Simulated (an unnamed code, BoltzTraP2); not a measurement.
# BaO: band edges, effective masses and transport

Aim: where do the bands of BaO have their extrema, how heavy are electrons and holes, and what Seebeck coefficient follows?

Program: the unnamed code. Level of theory: DFT LDA, scalar-relativistic, plane waves, PAW. Results are calculated unless marked as measured.

## (1) The structure

Symmetry: P6_3mc, No. 186, hexagonal system. The conventional cell has a = 4.361 Å, b = 4.361 Å, c = 6.606 Å, α = 90.00°, β = 90.00°, γ = 120.00°. Ba has 4 O at 2.61 Å nearest. Nearest to O lie 4 Ba at 2.61 Å. Farther neighbours and most contacts between anions are not listed.

Coordinates:

```cif
data_structure
_symmetry_space_group_name_H-M 'P 1'
_symmetry_Int_Tables_number 1
_cell_length_a 4.3612
_cell_length_b 4.3612
_cell_length_c 6.6056
_cell_angle_alpha 90.000
_cell_angle_beta 90.000
_cell_angle_gamma 120.000
_cell_volume 108.80
loop_
_atom_site_label
_atom_site_type_symbol
_atom_site_fract_x
_atom_site_fract_y
_atom_site_fract_z
_atom_site_occupancy
Ba1 Ba 0.66667 0.33333 0.48997 1
Ba2 Ba 0.33333 0.66667 0.98997 1
O3 O 0.66667 0.33333 0.88503 1
O4 O 0.33333 0.66667 0.38503 1
```

## (2) A first look on a coarse mesh

A coarse mesh with broad smearing shows cheaply whether there is a gap and how far the cell is from rest. The later settings follow from it.

File input.yaml:

```yaml
crystal:
  lattice:
    - [4.361156, 0.0, 0.0]
    - [-2.180578, 3.776872, 0.0]
    - [0.0, 0.0, 6.605576]
  atoms:
    - { symbol: Ba, position: [0.666667, 0.333333, 0.489969] }
    - { symbol: Ba, position: [0.333333, 0.666667, 0.989969] }
    - { symbol: O, position: [0.666667, 0.333333, 0.885031] }
    - { symbol: O, position: [0.333333, 0.666667, 0.385031] }
kpoints:
  mp_grid: { grid: [6, 6, 4] }
hamiltonian:
  xc: lda
scf:
  occupations: { method: gaussian, width: 0.1 }
output:
  forces: true
  stress: true
  eigenvalues: true
```

Command:

```bash
> dft run input.yaml --threads 2 --pin off --max-ram 5120MiB --backend cpu --events-out ev --progress --plain --runs-dir out
```

Numbers of over 12 decimals in the logs are rounded to 6 here.

The log of the run:

```text
Warning: the atoms were moved onto the symmetric positions of the space group found under crystal.symmetry.tolerance 1.0e-5 (fractional; no operation is sought that the atoms, as they stand in a round, miss by more than twice it, and no atom is moved by as much as it), and the run uses the moved positions. Before a round's move an operation carried an atom to 4.36e-6 Å from where it should land, the largest such dist [...]
Engine: dft, aarch64-unknown-linux-gnu
Pseudopotentials: kind: paw
Pseudopotential: Ba, paw, valence charge 10, recommended cutoff 420 eV (normal), Ba.paw
Pseudopotential: O, paw, valence charge 6, recommended cutoff 420 eV (normal), O.paw
Functional definition: SPW92
  exchange = slater_x
  correlation = pw_c
Crystal: 4 atoms, lattice volume = 108.804 Å³
Basis set: ecut = 420 eV, 2153 PW (Γ)
Bands: 20, of which v1, the nominal top of the filled ones, is band 16 counted from 1 (15 counted from 0)
Symmetry: 12 space group operations
Space group: P63mc (ITA 186), of the structure as read, at distance tolerance 4.8e-5 Å
k-points: 21 of 144 (time reversal used)
Non-local potential: Ba, projectors of the file, l = 0: 3, l = 1: 2, l = 2: 2, l = 3: 2
Non-local potential: O, projectors of the file, l = 0: 2, l = 1: 2, l = 2: 1
PAW form: soft (Blöchl's): semilocal exchange-correlation on the pseudo side does not see the compensation charge
PAW frozen core: Ba, regenerated for the run's functional, and the local potential with it (the file was generated under x = pbe(κ = 0.804, μ = 0.219515), c = pbe(β = 0.066725))
PAW frozen core: O, regenerated for the run's functional, and the local potential with it (the file was generated under x = pbe(κ = 0.804, μ = 0.219515), c = pbe(β = 0.066725))
PAW one-centre angular grid: Ba, 194 points (default); XC on 64 Gauss nodes
PAW one-centre angular grid: O, 110 points (default); XC on 64 Gauss nodes
Initial density: superposition of atomic densities (neutral atoms: chi_scale 0, normalization atom), corrected by the library's trained network
Initial wavefunctions: pseudopotential atomic-orbital guess
Functional: x = slater, c = lda
SCF iter   1: F=—  HF=-12674.752872 eV  |F-HF|=—  |Δ(HF+E_count)|=         —  Δρ=9.97e-3  dr2=1.15e-1  ethr=1.77e-3  ⟨swp⟩=6.7  Hψ=2479  notcnv=0
preconditioner: auto → Resta (q_TF=auto, 2.225 Å⁻¹)  ε∞=3.8  [insulator: Δε(μ)=1.704 eV  Ē_g=11.281 eV  σ=0.100 eV  W_gap=1.00  n_scr=22 (ndim 8)  ℏωp=18.8 eV  f_vac=0.097  D(μ)=0.00/eV (n_scr^D=0)  ε∞_Penn≈3.8]
SCF iter   2: F=—  HF=-12674.739309 eV  |F-HF|=—  |Δ(HF+E_count)|=   1.36e-2  Δρ=6.69e-3  dr2=3.67e-2  ethr=3.58e-4  ⟨swp⟩=2.0  Hψ=896  notcnv=0
SCF iter   3: F=—  HF=-12674.731731 eV  |F-HF|=—  |Δ(HF+E_count)|=   7.58e-3  Δρ=1.37e-3  dr2=1.19e-3  ethr=1.15e-4  ⟨swp⟩=2.0  Hψ=550  notcnv=0
SCF iter   4: F=—  HF=-12674.731561 eV  |F-HF|=—  |Δ(HF+E_count)|=   1.70e-4  Δρ=1.71e-4  dr2=4.31e-5  ethr=3.73e-6  ⟨swp⟩=2.0  Hψ=758  notcnv=0
SCF iter   5: F=—  HF=-12674.731564 eV  |F-HF|=—  |Δ(HF+E_count)|=   3.37e-6  Δρ=3.66e-5  dr2=1.57e-6  ethr=1.35e-7  ⟨swp⟩=2.1  Hψ=549  notcnv=0
SCF iter   6: F=-12674.731564 eV  HF=-12674.731564 eV  |F-HF|=2.34e-8  |Δ(HF+E_count)|=   3.44e-7  Δρ=4.91e-6  dr2=2.93e-8  ethr=3.13e-10  ⟨swp⟩=7.2  Hψ=2372  notcnv=0
SCF 1 converged in 6 iterations: F = -12674.731564 eV  dr2 = 2.93e-8
  greatest PAW one-centre occupation: 0.956 electrons in one spin orbital (limit 2), on the Ba atom at site 1 (counted from 0), in its partial waves of l = 0
SCF converged after 6 iterations
Free energy (F): -12674.731564 eV
Harris-Foulkes:  -12674.731564 eV  (|F-HF|=2.34e-8)
Internal energy: -12674.731564 eV  (E = F + TS)
E sigma→0 (E₀):  -12674.731564 eV
Fermi energy:    6.377093 eV
--- Per-component energies (eV) ---
  E_band       = -124.181838
  E_kinetic    = 684.067416
  E_local      = -1522.267336  (includes V_loc(G=0)·N_el)
  E_nonlocal   = 220.082955
  E_hartree    = 551.672254
  E_xc         = -480.184811
  E_vxc        = -460.020586  (∫ρ·V_xc dr)
  E_paw        = -10408.460488  (= ΣΔE_a)
  E_vpaw       = -149.395960  (= ΣTr[D̂ρ^β])
  E_aug_tail   = 0.004848  (compensation charges beyond the density's cutoff)
  E_ewald      = -1720.405277
  E_core_change = 0.758874  (= ΣΔE_core)
  E_smearing   = -0.000000  (= −TS)
  E_closure    = 0.000000  (closes the sum)
  Σ components = -12674.731564   (vs F -12674.731564, Δ=0.00e0)
--- Forces (eV/Å), atoms counted from 1 ---
  atom   1  Ba    -0.00000000     0.00000000     0.03391907
  atom   2  Ba     0.00000000    -0.00000000     0.03391907
  atom   3  O      0.00000000     0.00000000    -0.03393150
  atom   4  O      0.00000000    -0.00000000    -0.03393150
  max |Σ_I F_I| component: 2.49e-5 eV/Å
--- Stress (GPa, compression-positive) ---
       -5.271384       0.000000      -0.000000
        0.000000      -5.271384       0.000000
       -0.000000       0.000000      -5.174386
  P = ⅓ Tr σ = -5.2391 GPa (-52.391 kbar)
--- Band table (eV; the first three rows and the last of 21) ---
  k-point 0: bands = [... 12 lower, 4.3672, 4.5289, 4.5289, 5.0126, 7.3087, 9.8649, 10.5363, 10.5363]
  k-point 1: bands = [... 12 lower, 4.2536, 4.4571, 4.4571, 4.7357, 7.7899, 9.5605, 10.8184, 10.8184]
  k-point 2: bands = [... 12 lower, 4.3004, 4.3004, 4.3206, 4.3206, 8.7270, 8.7270, 11.5400, 11.5400]
  k-point 20: bands = [... 12 lower, 4.7360, 4.7360, 4.9937, 4.9937, 9.0976, 9.0976, 10.5948, 10.5948]
```

It took 2.4 s on 2 threads of Arm Neoverse V2, shared host; peak memory 0.31 GiB.

The column dr2 measures how far the density is from self-consistency, as an energy; F and HF (Harris–Foulkes) agree once it is small.

This step gave:

```
free energy                         : -12674.7316 eV
pressure                            : -5.239 GPa
energy per atom                     : -3168.6829 eV
volume per atom                     : 27.20 Å³
VBM k                               : 0.3333, 0.3333, 0
CBM k                               : 0, 0, 0
gap on the ground-state mesh        : 1.867 eV
direct gap on the ground-state mesh : 2.296 eV
```

The cell starts stretched (-5.2 GPa), and the mesh shows a gap of 1.87 eV.

(Part 1 of 4 ends here.)

[Launcher and loader lines and one remark on files are left out of these logs.]

[Logs are printed without paths, hosts, clocks, repeated set-up lines and the standing remarks that a program may print on its own settings, such as how far it seeks lower states.]

[Hosts, paths, dates, database ids (printed as entryN), source tags and the programs' standing remarks are cut or masked in the printed files.]
